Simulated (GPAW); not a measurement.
Consider CaGeO3 (Pm-3m).

```xyz
5
Lattice="3.7832 0.0000 0.0000 0.0000 3.7832 0.0000 0.0000 0.0000 3.7832" Properties=species:S:1:pos:R:3 pbc="T T T"
Ge    1.8916    1.8916    1.8916
Ca    0.0000    0.0000    0.0000
O     0.0000    1.8916    1.8916
O     1.8916    0.0000    1.8916
O     1.8916    1.8916    0.0000
```

Absorber: atom 3, with 2 Ge at 1.89 Å (linear, site symmetry 4/mmm). Method: GPAW, LDA, excited-electron core hole (neutral cell), 20-atom cell with 6.6 Å between holes, 4×4×4 k points, dipole transitions, Gaussian full width 0.9 eV up to 4 eV, rising linearly to 3.5 eV at 25 eV.

Predict the near-edge structure at the O K edge.

Main maxima up to 24 eV above the zero (height): 3.3 eV (2.15), 6.6 eV (2.74), 8.9 eV (1.67), 15.6 eV (0.51) and 21.2 eV (0.95). A K edge sees empty p states on the absorber. The total-energy difference is 534.52 eV. One term is added: -8.83 eV, since the hole is spin-paired here and a spin-polarised one costs that much less in the free atom (computed apart). The photon energy is then 525.69 eV. The functional leaves an error in such absolute values: in the free atom LDA prices this hole 4.1 eV below PBE (computed apart), and PBE is itself good to a few eV.

The O K spectrum (energy from the lowest empty level; intensity scaled to a mean of 1 over the first 20 eV):

```csv
E (eV),intensity
-2.0,0.00
-1.0,0.00
0.0,0.11
1.0,0.70
2.0,1.23
3.0,2.02
4.0,1.48
5.0,0.39
6.0,1.92
7.0,2.47
8.0,1.53
9.0,1.67
10.0,1.54
11.0,0.94
12.0,0.32
13.0,0.26
14.0,0.41
15.0,0.50
16.0,0.50
17.0,0.45
18.0,0.49
19.0,0.65
20.0,0.84
21.0,0.95
22.0,0.91
23.0,0.80
24.0,0.73
25.0,0.66
26.0,0.59
27.0,0.54
28.0,0.52
```

The unit cell's mesh shows no gap over 0.35 eV. That is right for a metallic compound; for a small-gap or correlated insulator it would be the fault of the functional or of the assumed magnetic order, and the hole would be screened too well. The mesh is coarse (0.29 Å⁻¹ between points), so small maxima may be mesh ripples. The structure is a computed Materials Project entry and may be a hypothetical form.

Run times and hardware (GPAW, LDA, CaGeO3, cutoff 500 eV), all on 4 MPI ranks of Arm Neoverse V2, shared host:

| run | atoms | k-mesh | spectrum's k-mesh | empty bands | core hole | wall time |
| --- | --- | --- | --- | --- | --- | --- |
| SCF | 5 | 7×7×7 | – | – | – | 6.6 s |
| core-level spectrum | 20 | 4×4×4 | 4×4×4 | 132 | XCH | 3.8 min |

[Banner, clock and machine lines of the logs are left out without a mark of their own.]

[Logs are printed without paths, hosts, clocks, repeated set-up lines and the standing remarks that a program may print on its own settings, such as how far it seeks lower states.]

[Hosts, paths, dates, database ids (printed as entryN), source tags and the programs' standing remarks are cut or masked in the printed files.]

[Lists of maxima count a maximum above −3 eV only where it reaches 4 % of the highest in the window and stands out from its surroundings by 2 % of it (1.5 % where it reaches 55 %); shoulders and weaker maxima are passed over, and of the rest the first, up to two pre-edge ones and the few strongest are named.]
